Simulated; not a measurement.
## Collinear magnetic orders of FeO (Wuestite)

Wanted: the moments of FeO (Wuestite) and the energy of each order that was tried.

Calculated with an electronic-structure code; PBE with U = 4.5 eV on Fe d; plane-wave spin-polarised DFT, collinear, default PAW files, self-consistent single point.

Most raw output is cut from this account.

The database entry behind the starting cell differs from later determinations by our own check (inexact against later determinations), so it need not match the best structure at ambient conditions.

**1. Starting point**

The structure is cubic, space group Fm-3m (No. 225). Conventional cell: a = 4.311 Å, b = 4.311 Å, c = 4.311 Å, α = 90.00°, β = 90.00°, γ = 90.00°. Nearest to Fe lie 6 O at 2.16 Å. O has 6 Fe at 2.16 Å nearest. Farther neighbours and most contacts between anions are not listed.

**2. Start 1: ferro +**

The first start has every moment pointing the same way.

The input, input.yaml:

```yaml
crystal:
  lattice:
    - [0.0, 2.1554, 2.1554]
    - [2.1554, 0.0, 2.1554]
    - [2.1554, 2.1554, 0.0]
  atoms:
    - { symbol: Fe, position: [0.0, 0.0, 0.0], spin: 4.0 }
    - { symbol: O, position: [0.5, 0.5, 0.5] }
magnetization:
  spin_polarized: true
kpoints:
  mp_grid: { grid: [12, 12, 12] }
hamiltonian:
  xc: pbe
  hubbard: { sites: [{ species: Fe, l: d, u_eff: 4.5 }] }
scf:
  occupations: { method: fermi_dirac, width: 0.02 }
checkpoint:
  write: ground.run
  compress: false
  write_wavefunctions: false
  write_every: 100000
```

The run is started by

```console
dft run input.yaml --threads 2 --pin off --max-ram 5120MiB --backend cpu --events-out ev --progress --plain --runs-dir out
```

Run time: 2.1 min. Hardware: 2 threads of Arm Neoverse N1, shared host; peak memory 1.1 GiB; 4.1 min of CPU time.

Site moment by atom:

```tsv
atom	site moment (μB)
Fe1	3.49
O2	0.20
```

The run ends ferromagnetic, with moments up to 3.49 μB.

**3. Order 2, typed as antiferro q=(0,1/2,1/2) +−**

Wavevectors q are in fractions of the reciprocal vectors of the first cell as typed.

Now an order with opposed moments, at the same cutoff and smearing.

The shells start from the occupation matrices of the lowest run so far, in the hope that the orders share one orbital state.

This order needs a doubled cell of 4 atoms.

The input, input.yaml:

```yaml
crystal:
  lattice:
    - [0.0, 2.1554, 2.1554]
    - [4.3108, 0.0, 4.3108]
    - [4.3108, 2.1554, 2.1554]
  atoms:
    - { symbol: Fe, position: [0.0, 0.0, 0.0], spin: 4.0 }
    - { symbol: Fe, position: [0.0, 0.5, 0.0], spin: -4.0 }
    - { symbol: O, position: [0.5, 0.0, 0.5] }
    - { symbol: O, position: [0.5, 0.5, 0.5] }
magnetization:
  spin_polarized: true
kpoints:
  mp_grid: { grid: [12, 6, 12] }
hamiltonian:
  xc: pbe
  hubbard:
    occupation_matrices:
      a0_more:
        matrix:
          - [0.9959, 0.0, 0.0, 0.0, 0.0001]
          - [0.0, 0.9979, -0.0001, 0.0001, 0.0001]
          - [0.0, -0.0001, 0.9979, -0.0001, 0.0001]
          - [0.0, 0.0001, -0.0001, 0.9959, 0.0]
          - [0.0001, 0.0001, 0.0001, 0.0, 0.9979]
      a0_less:
        matrix:
          - [0.1053, 0.0028, 0.0028, 0.0, 0.0056]
          - [0.0028, 0.353, 0.3098, 0.0049, -0.3098]
          - [0.0028, 0.3098, 0.353, -0.0049, -0.3098]
          - [0.0, 0.0049, -0.0049, 0.1053, 0.0]
          - [0.0056, -0.3098, -0.3098, 0.0, 0.353]
    sites:
      - { site: 0, l: d, u_eff: 4.5, starting_ns: [{ spin: up, occupation_matrix: a0_more }, { spin: down, occupation_matrix: a0_less }] }
      - { site: 1, l: d, u_eff: 4.5, starting_ns: [{ spin: up, occupation_matrix: a0_less }, { spin: down, occupation_matrix: a0_more }] }
scf:
  occupations: { method: fermi_dirac, width: 0.02 }
  lower_state_search: "off"
checkpoint:
  write: ground.run
  compress: false
  write_wavefunctions: false
  write_every: 100000
```

Wall time 3.3 min (2 threads); peak memory 1.8 GiB.

Site moment by atom:

```tsv
atom	site moment (μB)
Fe1	3.47
Fe2	-3.47
O3	-0.05
O4	0.05
```

The run ends antiferromagnetic, with moments up to 3.47 μB, 2.29 meV an atom above the first run in free energy.

**4. Start 3: antiferro q=(0,0,1/2) +−**

To compare like with like, the orbital state of the lowest run so far is carried over.

The cell is doubled to 4 atoms to hold this order.

This run holds the same structure in another cell (b 6.096 → 3.048 Å, c 5.280 → 6.096 Å, α 30.0 → 60.0°, β 54.7 → 60.0°).

Edit input.yaml of step 3 so:

```diff
@@ -3,9 +3,9 @@
     - [0.0, 2.1554, 2.1554]
-    - [4.3108, 0.0, 4.3108]
-    - [4.3108, 2.1554, 2.1554]
+    - [2.1554, 0.0, 2.1554]
+    - [4.3108, 4.3108, 0.0]
   atoms:
     - { symbol: Fe, position: [0.0, 0.0, 0.0], spin: 4.0 }
-    - { symbol: Fe, position: [0.0, 0.5, 0.0], spin: -4.0 }
-    - { symbol: O, position: [0.5, 0.0, 0.5] }
-    - { symbol: O, position: [0.5, 0.5, 0.5] }
+    - { symbol: Fe, position: [0.0, 0.0, 0.5], spin: -4.0 }
+    - { symbol: O, position: [0.5, 0.5, 0.25] }
+    - { symbol: O, position: [0.5, 0.5, 0.75] }
 magnetization:
@@ -13,3 +13,3 @@
 kpoints:
-  mp_grid: { grid: [12, 6, 12] }
+  mp_grid: { grid: [12, 12, 6] }
 hamiltonian:
```

The job ended after 6.2 min (2 threads; peak memory 1.8 GiB).

Residual by cycle:

cycle, log10 residual and a bar from the least value:
```
        1        1.0 ##############################
        7       -3.5 ############
       12       -5.2 #####
       18       -6.5 
       24       -5.7 ###
       29       -5.4 ####
       35       -5.5 ####
       40       -5.4 ####
       46       -6.3 #
       52       -5.8 ###
       57       -5.8 ###
       63       -3.8 ###########
```

The run was cut off at its time limit.

After 63 cycles the residual stands at 1.7e-4.

**5. Ranking**

Lowest of the starts tried; no proof of the ground state. Ranking, by row:

```tsv
typed order	final state	order kept	energy over the lowest (meV an atom)	energy (meV a magnetic atom)	largest moment (μB)	net moment (μB a cell)	atoms
ferro +	ferromagnetic	yes	0	0	3.489	4	2
antiferro q=(0,1/2,1/2) +-	antiferromagnetic	yes	2.292	4.584	3.467	0	4
```

**6. Summary of results**

```
lowest of the finished runs       : ferromagnetic (typed ferro +)
largest site moment in that state : 3.49 μB
net moment a cell in that state   : 4 μB
next state                        : antiferromagnetic, 4.58 meV a magnetic atom higher
```

Of the runs that finished, the ferromagnetic state from the start «ferro +» lies lowest, with moments up to 3.49 μB, 4.6 meV a magnetic atom below the next, an antiferromagnetic state. The moments on Fe change by no more than 1 % between the orders, so they keep their size. Not in the ranking, since the run did not finish: «antiferro q=(0,0,1/2) +−». When it was cut, «antiferro q=(0,0,1/2) +−» had a Harris–Foulkes energy 28 meV an atom below the lowest ranked state, so the ranking may miss the ground state.

To bear in mind: Only 2 distinct collinear end states were compared; further patterns, canted and longer-period orders are not in the ranking. The cell is a database entry; whether it is the phase that this substance takes at low temperature was not checked, so the results belong to this structure alone.

[Logs and program files are shortened in this print: banners, set-up blocks, solver, clock and traceback lines can be left out without a mark of their own.]

[Logs are printed without paths, hosts, clocks, repeated set-up lines and the standing remarks that a program may print on its own settings, such as how far it seeks lower states.]

[Hosts, paths, dates, database ids (printed as entryN), source tags and the programs' standing remarks are cut or masked in the printed files.]

[Where a cell is said to come from a database of computed structures, the database is the Materials Project.]
